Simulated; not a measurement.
# SnTe: what the settings do to the optical spectrum

How far do the settings move the optical read-outs of SnTe? The cell comes from an older database entry, whose edges can differ from later determinations, mostly by under a per cent.

Calculated with an electronic-structure code; DFT, PBE, plane-wave PAW, default files, scalar-relativistic, independent-particle optical response without local fields.

This is a report of a sequence of runs, with most program output left out.

The database entry behind the starting cell differs from later determinations by our own check (about 0.3 % short), so it need not match the best structure at ambient conditions.

### Step 1. Starting point

Symmetry: Fm-3m, No. 225, cubic system. Conventional cell: a = 6.302 Å, b = 6.302 Å, c = 6.302 Å, α = 90.00°, β = 90.00°, γ = 90.00°. Nearest to Te lie 6 Sn at 3.15 Å. Sn has 6 Te at 3.15 Å nearest. Farther neighbours and most contacts between anions are not listed.

### Step 2. Spectrum

With the density converged, the vertical transitions are summed over the zone.

Contents of input.yaml:

```yaml
crystal:
  lattice:
    - [0.0, 3.15085, 3.15085]
    - [3.15085, 0.0, 3.15085]
    - [3.15085, 3.15085, 0.0]
  atoms:
    - { symbol: Te, position: [0.5, 0.5, 0.5] }
    - { symbol: Sn, position: [0.0, 0.0, 0.0] }
kpoints:
  mp_grid: { grid: [8, 8, 8] }
scf:
  occupations: { method: fermi_dirac, width: 0.05 }
hamiltonian:
  xc: pbe
  pseudopotentials: { kind: paw }
output:
  optics:
    e_range: [0, 22]
    de: 0.05
    sigma: 0.1
    drude_damping: 0.1
    nscf_kmesh: { grid: [14, 14, 14] }
    bands: { spectra_wanted_up_to: 22 }
```

Command:

```console
> dft run input.yaml --threads 4 --pin off --max-ram 8192MiB --backend cpu --events-out ev --progress --plain --runs-dir out
```

It took 54 s on 4 threads of Arm Neoverse V2, shared host; peak memory 1.4 GiB.

Read-outs, printed or worked out from the files:

* main peak of the optical conductivity above 1 eV, first axis: 1.576 eV
* centre of weight of the strongest loss peak in the window: 14.80 eV
* Drude plasma energy, first axis: 0.5134 eV
* bands summed: 55
* spectra valid up to: 32.83 eV
* program's estimate of the k-sum error in Im epsilon: 0.09 %
* electrons in the f-sum: 24.93

The Im ε, any direction by photon energy; read off at these points:

photon energy (eV), Im ε, any direction and a bar:
```
      0.5         19 ######
      1.0         66 ###################
      1.5        103 ##############################
      2.0         32 #########
      2.5         22 ######
      3.0         10 ###
      3.5          5 #
      4.0          3 #
      4.5          2 #
      5.0          2 #
      5.5          5 #
      6.0          6 ##
      6.5          6 ##
      7.0          4 #
      7.5          3 #
      8.0          2 #
      8.5          2 #
      9.0          1 
      9.5          1 
     10.0          1 
     10.5          1 
     11.0          1 
     11.5          1 
     12.0          1 
     12.5          0 
     13.0          0 
     13.5          0 
     14.0          0 
     14.5          0 
     15.0          0 
     15.5          0 
     16.0          0 
     16.5          0 
     17.0          0 
     17.5          0 
     18.0          0 
     18.5          0 
     19.0          0 
     19.5          0 
     20.0          0 
     20.5          0 
     21.0          0 
     21.5          0 
     22.0          0
```

The Im ε, any direction has its highest peak at 1.55 eV.

### Step 3. Sum at the mesh points, 13×13×13

Without k·p interpolation the sum runs over the mesh points alone, as most programs do it; it is cheaper and noisier.

Changes to input.yaml since step 2:

```diff
@@ -21,3 +21,4 @@
     drude_damping: 0.1
-    nscf_kmesh: { grid: [14, 14, 14] }
+    nscf_kmesh: { grid: [13, 13, 13] }
+    kdotp_interpolation: "off"
     bands: { spectra_wanted_up_to: 22 }
```

Run time: 7.8 s. Hardware: 4 threads; peak memory 0.56 GiB; 29 s of CPU time.

Numbers from this step:

| Quantity | Value |
| --- | --- |
| centre of weight of the strongest loss peak in the window | 14.78 eV |
| Drude plasma energy, first axis | 0.3511 eV |
| spectra valid up to | 32.97 eV |
| electrons in the f-sum | 24.91 |

The sum runs over mesh points 0.13 Å⁻¹ apart with no interpolation, so peaks are partly noise of the mesh, and the Drude plasma energy, a sum over the Fermi surface, isn't converged.

The Im ε has structure finer than the step of the table below, so its rows give means over 0.5 eV, whole bins alone (the curve runs from 0.3 to 22 eV). Peaks (eV: height): base run 1.55: 105; sum at the mesh points, 13×13×13 0.95: 78.9, 1.30: 96.7, 1.60: 119, 2.25: 34.2.

The runs together. Im ε against photon energy; means over each step:

```tsv
photon energy (eV)	base run	sum at the mesh points, 13×13×13
1.0	61.5	60.1
1.5	89.9	92.6
2.0	36.5	38.0
2.5	22.5	18.7
3.0	10.1	13.7
3.5	5.25	4.18
4.0	3.26	2.95
4.5	2.13	2.76
5.0	2.42	2.28
5.5	4.94	4.89
6.0	5.46	5.38
6.5	5.77	5.71
7.0	4.23	4.20
7.5	2.73	2.73
8.0	2.07	2.06
8.5	1.88	2.11
9.0	1.41	1.29
9.5	1.14	1.10
10.0	0.979	1.02
10.5	0.795	0.750
11.0	0.695	0.720
11.5	0.578	0.573
12.0	0.512	0.491
12.5	0.498	0.539
13.0	0.415	0.380
13.5	0.353	0.369
14.0	0.316	0.333
14.5	0.292	0.271
15.0	0.292	0.299
15.5	0.279	0.278
16.0	0.260	0.274
16.5	0.209	0.178
17.0	0.167	0.178
17.5	0.163	0.175
18.0	0.140	0.138
18.5	0.131	0.131
19.0	0.114	0.102
19.5	0.109	0.116
20.0	0.0988	0.0968
20.5	0.0941	0.101
21.0	0.0904	0.0835
21.5	0.0825	0.0805
```

The Drude plasma energy along the first axis goes from 0.513 to 0.351 eV and the centre of weight of the strongest loss peak stays at 14.8 eV, in 14 % of the base run's time.

### Step 4. Norm-conserving files

The geometry of step 2 again, with the potentials and the cutoff changed.

Another family of potentials for the same physics.

This step: DFT, PBE, plane waves, norm-conserving files, scalar-relativistic, independent-particle optical response without local fields.

input.yaml, the sections that differ from step 3:

```yaml
hamiltonian:
  xc: pbe
  pseudopotentials: { kind: nc }
output:
  optics:
    e_range: [0, 22]
    de: 0.05
    sigma: 0.1
    drude_damping: 0.1
    nscf_kmesh: { grid: [14, 14, 14] }
    bands: { spectra_wanted_up_to: 22 }
# crystal, kpoints, scf: as in step 3
```

The cutoff isn't typed and follows the default for these files.

It took 82 s on 4 threads; peak memory 2.6 GiB.

Numbers from this step:

```
centre of weight of the strongest loss peak in the window : 14.75 eV
Drude plasma energy, first axis                           : 0.5149 eV
bands summed                                              : 57
spectra valid up to                                       : 34.41 eV
program's estimate of the k-sum error in Im epsilon       : 0.1 %
electrons in the f-sum                                    : 25.49
```

The runs together. Table of Im ε by photon energy; read off at these points:

```tsv
photon energy (eV)	base run	norm-conserving files
0.5	19.4	19.5
1.0	66.1	66.2
1.5	103	103
2.0	31.6	31.6
2.5	22.1	22.1
3.0	9.81	9.81
3.5	5.14	5.14
4.0	3.27	3.27
4.5	2.08	2.08
5.0	2.04	2.05
5.5	4.90	4.91
6.0	5.83	5.83
6.5	6.29	6.29
7.0	4.11	4.10
7.5	2.71	2.71
8.0	2.03	2.02
8.5	1.94	1.94
9.0	1.40	1.39
9.5	1.13	1.13
10.0	0.980	0.979
10.5	0.793	0.792
11.0	0.698	0.697
11.5	0.576	0.575
12.0	0.506	0.505
12.5	0.500	0.499
13.0	0.410	0.410
13.5	0.353	0.352
14.0	0.316	0.315
14.5	0.290	0.290
15.0	0.293	0.293
15.5	0.277	0.277
16.0	0.270	0.269
16.5	0.204	0.205
17.0	0.159	0.159
17.5	0.173	0.173
18.0	0.141	0.141
18.5	0.132	0.132
19.0	0.113	0.113
19.5	0.109	0.110
20.0	0.0982	0.0985
20.5	0.0937	0.0941
21.0	0.0906	0.0910
21.5	0.0819	0.0824
22.0	0.0777	0.0776
```

The conductivity's main peak above 1 eV stays at 1.58 eV, the Drude plasma energy along the first axis goes from 0.513 to 0.515 eV and the centre of weight of the strongest loss peak goes from 14.8 to 14.7 eV, at 1.5 times the base run's time.

### Step 5. Runs side by side

Times are for 4 threads of Arm Neoverse V2, shared host. The series side by side:

```tsv
no.	run	Drude plasma energy, first axis (eV)	centre of weight of the strongest loss peak in the window (eV)	time	memory (GiB)
1	spectrum	0.5134	14.80	54 s	1.4
2	sum at the mesh points, 13×13×13 (k not converged)	0.3511	14.78	7.8 s	0.56
3	norm-conserving files	0.5149	14.75	82 s	2.6
```

### Step 6. What came out

```yaml
main_peak_of_the_optical_conductivity_above_1_ev_first_axis: 1.58 eV
drude_plasma_energy_first_axis: 0.513 eV
centre_of_weight_of_the_strongest_loss_peak_in_the_window_first_axis: 14.8 eV
```

What this shows: The Drude plasma energy along the first axis moves most in “sum at the mesh points, 13×13×13” (-32 %). It changes by under 1 % in “norm-conserving files”. Along x the bare Drude plasma energy is 0.5 eV; Re ε first rises through zero at 5.07 eV, higher, since interband strength adds to the carriers'. Im ε is 2.3 there, so the loss peak at that energy is weak. Across the runs of step 5 the Drude plasma energy, first axis runs from 0.351 eV (sum at the mesh points, 13×13×13 (k not converged)) to 0.515 eV (norm-conserving files), while the wall time spans a factor of 10. In the base run ε includes the program's bounded estimate of what the bands above those summed add. The carriers' damping of 0.1 eV is typed, not computed; at 0.8 eV the carriers give 0 % of Im ε along the first axis; the rest comes from the sum over bands, which at low energy also holds close bands and the noise of the mesh. Spin-orbit coupling is left out although heavy atoms are present. The gap is so small that the smearing puts carriers across it; at a true gap they would be absent, and excitons are missing too. The Fermi-Dirac width of 0.05 eV acts as an electron temperature of 580 K in the carriers' term.

[Logs are printed without paths, hosts, clocks, repeated set-up lines and the standing remarks that a program may print on its own settings, such as how far it seeks lower states.]

[Hosts, paths, dates, database ids (printed as entryN), source tags and the programs' standing remarks are cut or masked in the printed files.]
